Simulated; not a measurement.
An input for the program (NH4Br (P-43m)):

```yaml
crystal:
  lattice:
    - [4.0, 0.0, 0.0]
    - [0.0, 4.0, 0.0]
    - [0.0, 0.0, 4.0]
  atoms:
    - { symbol: H, position: [0.148, 0.148, 0.148] }
    - { symbol: H, position: [0.148, 0.852, 0.852] }
    - { symbol: H, position: [0.852, 0.852, 0.148] }
    - { symbol: H, position: [0.852, 0.148, 0.852] }
    - { symbol: Br, position: [0.5, 0.5, 0.5] }
    - { symbol: "N", position: [0.0, 0.0, 0.0] }
kpoints:
  mp_grid: { grid: [4, 4, 4] }
hamiltonian:
  xc: pbe
scf:
  occupations: { method: fixed }
gw:
  n_empty_bands: 411
  ecut_chi: 200.0
  qp_bands: [v2, c2]
  qp_kpoints: band_edges
  screening: { model: contour_deformation }
```

```sh
dft run input.yaml --threads 3 --pin off --max-ram 64512MiB --backend cuda --events-out ev --progress --plain --runs-dir out --devices 1 --max-vram 24GiB  # rebuilt from the run's record
```

How long will it take on 1 × NVIDIA H100 80GB HBM3 (shared by 3 runs) with 3 threads of AMD EPYC 7R13 (Zen 3), shared host, and how much memory?

It took 16 s; on shared hardware allow 8.2 s to 33 s. Peak host memory was 1.4 GiB. The sizes that set the cost: 1237 plane waves a state, 10 irreducible k points, 419 bands summed, 437 plane waves in the screening and 6 SCF cycles.

The screening grows as filled bands × empty bands × pairs of k points, times the square of the screening basis for the matrix.

[Paths, hosts, dates, memory and timing lines, banners, echoed tables and standing remarks are left out of the program output.]

[Logs are printed without paths, hosts, clocks, repeated set-up lines and the standing remarks that a program may print on its own settings, such as how far it seeks lower states.]

[Runs of the session that timed out or met a known fault of the program may be left out.]

[Cells called generated may have been cut or substituted from an entry of the Crystallography Open Database or the Materials Project.]

[Hosts, paths, dates, database ids (printed as entryN), source tags and the programs' standing remarks are cut or masked in the printed files.]
